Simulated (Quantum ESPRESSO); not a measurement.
## Magnetic state of CrSBr from several starts

A self-consistent run ends on one state, which hangs on the start. Several orders of CrSBr are started in Quantum ESPRESSO and their energies compared.

Calculated with Quantum ESPRESSO 7.5; LDA; plane waves with GBRV 1.5 LDA potentials, no spin-orbit coupling.

**Measured values to reproduce.**

“Dynamic Magnetic Crossover at the Origin of the Hidden-Order in van der Waals Antiferromagnet CrSBr” (2022, arxiv:2203.11785) reports for CrSBr, orthorhombic FeOCl-type, by neutron powder diffraction, Rietveld (ground CVT-grown single crystals, 1.8 K): moment (ordered moment per Cr) 3.09 ± 0.01 μB.

## Step 1: The structure

Symmetry: Pmmn, No. 59, orthorhombic system. Conventional cell: a = 3.540 Å, b = 4.755 Å, c = 8.394 Å, α = 90.00°, β = 90.00°, γ = 90.00°. Cr has 4 S at 2.39 to 2.42 Å and 2 Br at 2.51 Å nearest. Nearest to S lie 4 Cr at 2.39 to 2.42 Å. Nearest to Br lie 2 Cr at 2.51 Å. Farther neighbours and most contacts between anions are not listed.

The cell comes from Materials Project 2023-11-01, a database of computed structures, and need not be the stable phase.

## Step 2: Run 1 (ferro ++)

The signs are those of the starting moments on the seeded atoms, the atoms that are given a moment.

File pw.in:

```
&CONTROL
  calculation = 'scf'
  prefix = 'pwscf'
  outdir = './tmp'
  pseudo_dir = './pseudo'
  disk_io = 'nowf'
/
&SYSTEM
  ibrav = 0
  celldm(1) = 8
  nat = 6
  ntyp = 3
  ecutwfc = 40
  ecutrho = 280
  nbnd = 40
  occupations = 'smearing'
  smearing = 'fd'
  degauss = 0.00367493
  nspin = 2
  starting_magnetization(1) = 0.2143
  starting_magnetization(2) = 0
  starting_magnetization(3) = 0
/
&ELECTRONS
  conv_thr = 1.2d-08
  electron_maxstep = 150
  mixing_beta = 0.3
/
ATOMIC_SPECIES
Cr     51.9961 cr_lda_v1.5.uspp.F.UPF
S      32.0600 s_lda_v1.4.uspp.F.UPF
Br     79.9040 br_lda_v1.4.uspp.F.UPF
CELL_PARAMETERS alat
   0.8363115576062    0.0000000000000    0.0000000000000
   0.0000000000000    1.1233174237334    0.0000000000000
   0.0000000000000    0.0000000000000    1.9828051400013
ATOMIC_POSITIONS crystal
Cr      0.5000000000    0.0000000000    0.8787434000
Cr      0.0000000000    0.5000000000    0.1212566000
S       0.5000000000    0.5000000000    0.9295014300
S       0.0000000000    0.0000000000    0.0704985700
Br      0.0000000000    0.0000000000    0.6659578600
Br      0.5000000000    0.5000000000    0.3340421400
K_POINTS automatic
6 6 6 0 0 0
```

Command:

```console
$ OMP_NUM_THREADS=1 mpirun -n 4 pw.x -nk 4 -in pw.in > pw.out
```

What it wrote:

```text
Program PWSCF v.7.5 starts

     Message from routine setup:
     using ibrav=0 with symmetry is DISCOURAGED, use correct ibrav instead

     K-points division:     npool     =       4
     Subspace diagonalization in iterative solution of the eigenvalue problem:

     G-vector sticks info
     --------------------
     sticks:   dense  smooth     PW     G-vecs:    dense   smooth      PW
     Sum        1329     771    233                75421    32697    5423

     Using Slab Decomposition

     bravais-lattice index     =            0
     lattice parameter (alat)  =       8.0000  a.u.
     unit-cell volume          =     953.7193 (a.u.)^3
     number of atoms/cell      =            6
     number of atomic types    =            3
     number of electrons       =        54.00
     number of Kohn-Sham states=           40
     kinetic-energy cutoff     =      40.0000  Ry
     charge density cutoff     =     280.0000  Ry
     scf convergence threshold =      1.2E-08
     mixing beta               =       0.3000
     number of iterations used =            8  plain     mixing
     Exchange-correlation=  SLA  PZ   NOGX NOGC
                           (   1   1   0   0   0   0   0)

     celldm(1)=   8.000000  celldm(2)=   0.000000  celldm(3)=   0.000000
     celldm(4)=   0.000000  celldm(5)=   0.000000  celldm(6)=   0.000000

     crystal axes: (cart. coord. in units of alat)
               a(1) = (   0.836312   0.000000   0.000000 )
               a(2) = (   0.000000   1.123317   0.000000 )
               a(3) = (   0.000000   0.000000   1.982805 )

     reciprocal axes: (cart. coord. in units 2 pi/alat)
               b(1) = (  1.195727  0.000000  0.000000 )
               b(2) = (  0.000000  0.890220  0.000000 )
               b(3) = (  0.000000  0.000000  0.504336 )

     PseudoPot. # 1 for Cr read from file:
     cr_lda_v1.5.uspp.F.UPF
     Pseudo is Ultrasoft + core correction, Zval = 14.0
     Generated by new atomic code, or converted to UPF format
     Using radial grid of  857 points,  6 beta functions with:
                l(1) =   0
                l(2) =   0
                l(3) =   1
                l(4) =   1
                l(5) =   2
                l(6) =   2
     Q(r) pseudized with  8 coefficients,  rinner =    0.950   0.950   0.950
                                                       0.950   0.950

     PseudoPot. # 2 for S  read from file:
     s_lda_v1.4.uspp.F.UPF
     Pseudo is Ultrasoft + core correction, Zval =  6.0
     Generated by new atomic code, or converted to UPF format
     Using radial grid of  907 points,  6 beta functions with:
                l(1) =   0
                l(2) =   0
                l(3) =   1
                l(4) =   1
                l(5) =   2
                l(6) =   2
     Q(r) pseudized with  8 coefficients,  rinner =    1.300   1.300   1.300
                                                       1.300   1.300

     PseudoPot. # 3 for Br read from file:
     br_lda_v1.4.uspp.F.UPF
     Pseudo is Ultrasoft + core correction, Zval =  7.0
     Generated by new atomic code, or converted to UPF format
     Using radial grid of  879 points,  6 beta functions with:
                l(1) =   0
                l(2) =   0
                l(3) =   1
                l(4) =   1
                l(5) =   2
                l(6) =   2
     Q(r) pseudized with  8 coefficients,  rinner =    1.100   1.100   1.100
                                                       1.100   1.100

     atomic species   valence    mass     pseudopotential
     Cr               14.00    51.99610     Cr( 1.00)
     S                 6.00    32.06000     S ( 1.00)
     Br                7.00    79.90400     Br( 1.00)

     Starting magnetic structure
     atomic species   magnetization
     Cr              0.214
     S               0.000
     Br              0.000

      8 Sym. Ops., with inversion, found ( 4 have fractional translation)

   Cartesian axes

     site n.     atom                  positions (alat units)
         1        Cr     tau(   1) = (   0.4181558   0.0000000   1.7423769  )
         2        Cr     tau(   2) = (   0.0000000   0.5616587   0.2404282  )
         3        S      tau(   3) = (   0.4181558   0.5616587   1.8430202  )
         4        S      tau(   4) = (   0.0000000   0.0000000   0.1397849  )
         5        Br     tau(   5) = (   0.0000000   0.0000000   1.3204647  )
         6        Br     tau(   6) = (   0.4181558   0.5616587   0.6623405  )

     number of k points=    64  Fermi-Dirac smearing, width (Ry)=  0.0037
                       cart. coord. in units 2pi/alat
        k(    1) = (   0.0000000   0.0000000   0.0000000), wk =   0.0046296
        k(    2) = (   0.0000000   0.0000000   0.0840560), wk =   0.0092593
        k(    3) = (   0.0000000   0.0000000   0.1681120), wk =   0.0092593
        k(    4) = (   0.0000000   0.0000000  -0.2521680), wk =   0.0046296
        k(    5) = (   0.0000000   0.1483701   0.0000000), wk =   0.0092593
        [... 59 further k-points ...]

     Dense  grid:    75421 G-vectors     FFT dimensions: (  36,  48,  90)

     Smooth grid:    32697 G-vectors     FFT dimensions: (  30,  40,  64)

     Check: negative core charge=   -0.000003
     Generating pointlists ...
     new r_m :   0.2331 (alat units)  1.8651 (a.u.) for type    1
     new r_m :   0.2331 (alat units)  1.8651 (a.u.) for type    2
     new r_m :   0.2450 (alat units)  1.9603 (a.u.) for type    3

     Initial potential from superposition of free atoms

     starting charge      51.9999, renormalised to      54.0000

     negative rho (up, down):  1.770E-03 1.140E-03
     Starting wfcs are   36 randomized atomic wfcs +    4 random wfcs

     Self-consistent Calculation

     iteration #  1     ecut=    40.00 Ry     beta= 0.30
     Davidson diagonalization with overlap
     ethr =  1.00E-02,  avg # of iterations =  5.4

     negative rho (up, down):  1.007E-03 2.036E-03

     total energy              =    -492.28914714 Ry
     estimated scf accuracy    <       1.22866793 Ry

     total magnetization       =     5.91 Bohr mag/cell
     absolute magnetization    =     6.10 Bohr mag/cell

     iteration #  2     ecut=    40.00 Ry     beta= 0.30
     Davidson diagonalization with overlap
     ethr =  2.28E-03,  avg # of iterations =  2.3

     negative rho (up, down):  2.918E-04 2.477E-03

     total energy              =    -492.51260613 Ry
     estimated scf accuracy    <       0.16195193 Ry

     total magnetization       =     6.00 Bohr mag/cell
     absolute magnetization    =     6.49 Bohr mag/cell

     iteration #  3     ecut=    40.00 Ry     beta= 0.30
     Davidson diagonalization with overlap
     ethr =  3.00E-04,  avg # of iterations =  5.5

     negative rho (up, down):  0.000E+00 2.951E-03

     total energy              =    -492.53409086 Ry
     estimated scf accuracy    <       0.04956009 Ry

     total magnetization       =     6.00 Bohr mag/cell
     absolute magnetization    =     6.43 Bohr mag/cell

     [... further iterations left out ...]

     iteration #  9     ecut=    40.00 Ry     beta= 0.30
     Davidson diagonalization with overlap
     ethr =  6.73E-09,  avg # of iterations =  4.4

     negative rho (up, down):  0.000E+00 4.851E-03

     total energy              =    -492.54512674 Ry
     estimated scf accuracy    <       0.00000045 Ry

     total magnetization       =     6.00 Bohr mag/cell
     absolute magnetization    =     6.57 Bohr mag/cell

     iteration # 10     ecut=    40.00 Ry     beta= 0.30
     Davidson diagonalization with overlap
     ethr =  8.35E-10,  avg # of iterations =  2.3

     negative rho (up, down):  0.000E+00 4.852E-03

     total energy              =    -492.54512690 Ry
     estimated scf accuracy    <       0.00000007 Ry

     total magnetization       =     6.00 Bohr mag/cell
     absolute magnetization    =     6.57 Bohr mag/cell

     iteration # 11     ecut=    40.00 Ry     beta= 0.30
     Davidson diagonalization with overlap
     ethr =  1.21E-10,  avg # of iterations =  3.8

     negative rho (up, down):  0.000E+00 4.852E-03

     total energy              =    -492.54512695 Ry
     estimated scf accuracy    <       0.00000001 Ry

     total magnetization       =     6.00 Bohr mag/cell
     absolute magnetization    =     6.57 Bohr mag/cell

     iteration # 12     ecut=    40.00 Ry     beta= 0.30
     Davidson diagonalization with overlap
     ethr =  2.67E-11,  avg # of iterations =  2.7

     negative rho (up, down):  0.000E+00 4.852E-03

     Magnetic moment per site  (integrated on atomic sphere of radius R)
     atom   1 (R=0.233)  charge= 11.8652  magn=  2.6964
     atom   2 (R=0.233)  charge= 11.8652  magn=  2.6964
     atom   3 (R=0.233)  charge=  4.0788  magn= -0.0916
     atom   4 (R=0.233)  charge=  4.0788  magn= -0.0916
     atom   5 (R=0.245)  charge=  4.7424  magn=  0.0148
     atom   6 (R=0.245)  charge=  4.7424  magn=  0.0148

     End of self-consistent calculation

     Number of k-points >= 100: set verbosity='high' to print the bands.

     the Fermi energy is     5.4993 ev

!    total energy              =    -492.54512696 Ry
     estimated scf accuracy    <          2.8E-09 Ry
     smearing contrib. (-TS)   =      -0.00021391 Ry
     internal energy E=F+TS    =    -492.54491305 Ry

     The total energy is F=E-TS. E is the sum of the following terms:
     one-electron contribution =    -396.89554882 Ry
     hartree contribution      =     213.58141632 Ry
     xc contribution           =    -112.89748630 Ry
     ewald contribution        =    -196.33329426 Ry

     total magnetization       =     6.00 Bohr mag/cell
     absolute magnetization    =     6.57 Bohr mag/cell

     convergence has been achieved in  12 iterations

=------------------------------------------------------------------------------=
   JOB DONE.
=------------------------------------------------------------------------------=
```

The job ended after 94 s (4 MPI ranks of Arm Neoverse V2, shared host; peak memory 1 GiB).

Spin moment in the atom's sphere by atom:

| atom | spin moment in the atom's sphere (μB) |
| --- | --- |
| Cr1 | 2.70 |
| Cr2 | 2.70 |
| S3 | -0.09 |
| S4 | -0.09 |
| Br5 | 0.01 |
| Br6 | 0.01 |

Numbers from this step:

```
smearing term TS       : 0.002910 eV
magnetization          : 6 μB
absolute magnetization : 6.57 μB
final state            : ferromagnetic
```

Spin density in the ac plane at fractional y = 0.000, with atoms of Cr and S and Br within 0.2 Å of it.

Values in e/Å³, 24 rows by 14 columns, each cell a mean:
```
0.0 0.0 0.0 0.0 0.1 0.1 0.3 0.5 0.3 0.1 0.1 0.0 0.0 0.0
0.0 0.0 0.0 0.1 0.2 0.3 0.9 2.1 0.8 0.3 0.2 0.1 0.0 0.0
0.0 0.0 0.0 0.2 0.5 1.5 2.7 3.3 2.5 1.2 0.4 0.1 0.0 0.0
0.0 0.0 0.0 0.1 0.3 0.6 1.4 2.7 1.2 0.6 0.2 0.1 0.0 0.0
0.0 0.0 0.0 0.0 0.1 0.1 0.5 0.8 0.4 0.1 0.0 0.0 0.0 0.0
0.0 0.0 0.0 0.0 0.0 0.1 0.1 0.2 0.1 0.0 0.0 0.0 0.0 0.0
0.0 0.0 0.0 0.0 0.0 0.0 0.0 0.0 0.0 0.0 0.0 0.0 0.0 0.0
0.0 0.0 0.0 0.0 0.0 0.0 0.0 0.0 0.0 0.0 0.0 0.0 0.0 0.0
0.0 0.0 0.0 0.0 0.0 0.0 0.0 0.0 0.0 0.0 0.0 0.0 0.0 0.0
0.0 0.0 0.0 0.0 0.0 0.0 0.0 0.0 0.0 0.0 0.0 0.0 0.0 0.0
0.0 0.0 0.0 0.0 0.0 0.0 0.0 0.0 0.0 0.0 0.0 0.0 0.0 0.0
0.0 0.0 0.0 0.0 0.0 0.0 0.0 0.0 0.0 0.0 0.0 0.0 0.0 0.0
0.0 0.0 0.0 0.0 0.0 0.0 0.0 0.0 0.0 0.0 0.0 0.0 0.0 0.0
0.0 0.0 0.0 0.0 0.0 0.0 0.0 0.0 0.0 0.0 0.0 0.0 0.0 0.0
0.0 0.0 0.0 0.0 0.0 0.0 0.0 0.0 0.0 0.0 0.0 0.0 0.0 0.0
0.0 0.0 0.0 0.0 0.0 0.0 0.0 0.0 0.0 0.0 0.0 0.0 0.0 0.0
0.0 0.0 0.0 0.0 0.0 0.0 0.0 0.0 0.0 0.0 0.0 0.0 0.0 0.0
0.0 0.0 0.0 0.0 0.0 0.0 0.0 0.0 0.0 0.0 0.0 0.0 0.0 0.0
0.0 0.0 0.0 0.0 0.0 0.0 0.0 0.0 0.0 0.0 0.0 0.0 0.0 0.0
0.0 0.0 0.0 0.0 0.0 0.0 0.0 0.0 0.0 0.0 0.0 0.0 0.0 0.0
0.0 0.0 0.0 0.0 0.0 0.0 0.0 0.0 0.0 0.0 0.0 0.0 0.0 0.0
0.0 0.0 0.0 0.0 0.0 0.0 0.0 0.0 0.0 0.0 0.0 0.0 0.0 0.0
0.0 0.0 0.0 0.0 0.0 0.0 0.0 0.0 0.0 0.0 0.0 0.0 0.0 0.0
0.0 0.0 0.0 0.0 0.0 0.1 0.1 0.1 0.1 0.0 0.0 0.0 0.0 0.0
```
Columns run along a (3.5 Å), rows up along c (8.4 Å). Atoms in or near the plane, at fractional coordinates: Cr at (0.50, 0.88), S at (0.00, 0.07), Br at (0.00, 0.67).

Valence density in the ac plane at fractional y = 0.000, with atoms of Cr and S and Br within 0.2 Å of it. It is the smooth field of the valence electrons, not physical close to the nuclei.

Values in e/Å³, 24 rows by 14 columns, each cell a mean:
```
 1  1  1  1  1  1  1  2  1  1  0  1  1  1
 0  0  0  0  1  3  8 11  7  3  1  0  0  0
 0  0  0  0  2  8 13  7 12  6  1  0  0  0
 0  0  0  0  1  5 11 11 10  4  1  0  0  0
 0  0  0  0  1  1  3  4  2  1  0  0  0  0
 1  1  1  1  0  0  0  0  0  0  0  1  1  1
 1  1  1  1  0  0  0  0  0  0  1  1  1  1
 4  1  1  1  1  0  0  0  0  0  1  1  1  1
 1  1  1  1  0  0  0  0  0  0  1  1  1  1
 1  1  1  1  0  0  0  0  0  0  0  1  1  1
 1  1  0  0  0  0  0  0  0  0  0  0  0  1
 0  0  0  0  0  0  0  0  0  0  0  0  0  0
 0  0  0  0  0  0  0  0  0  0  0  0  0  0
 0  0  0  0  0  0  0  0  0  0  0  0  0  0
 0  0  0  0  0  0  0  0  0  0  0  0  0  0
 0  0  0  0  0  0  0  0  0  0  0  0  0  0
 0  0  0  0  0  0  0  0  0  0  0  0  0  0
 0  0  0  0  0  0  0  0  0  0  0  0  0  0
 0  0  0  0  0  0  0  0  0  0  0  0  0  0
 1  1  0  0  0  0  0  0  0  0  0  0  0  1
 1  1  1  1  0  0  0  0  0  0  0  1  1  1
 1  1  1  1  0  0  0  0  0  0  0  1  1  1
 1  1  1  1  0  0  0  0  0  0  1  1  1  1
 1  1  1  1  0  0  0  0  0  0  1  1  1  1
```
Columns run along a (3.5 Å), rows up along c (8.4 Å). Atoms in or near the plane, at fractional coordinates: Cr at (0.50, 0.88), S at (0.00, 0.07), Br at (0.00, 0.67).

(Continued in part 2 of 2.)

[Logs and program files are shortened in this print: banners, set-up blocks, solver, clock and traceback lines can be left out without a mark of their own.]

[Logs are printed without paths, hosts, clocks, repeated set-up lines and the standing remarks that a program may print on its own settings, such as how far it seeks lower states.]

[Hosts, paths, dates, database ids (printed as entryN), source tags and the programs' standing remarks are cut or masked in the printed files.]

[Where a cell is said to come from a database of computed structures, the database is the Materials Project.]
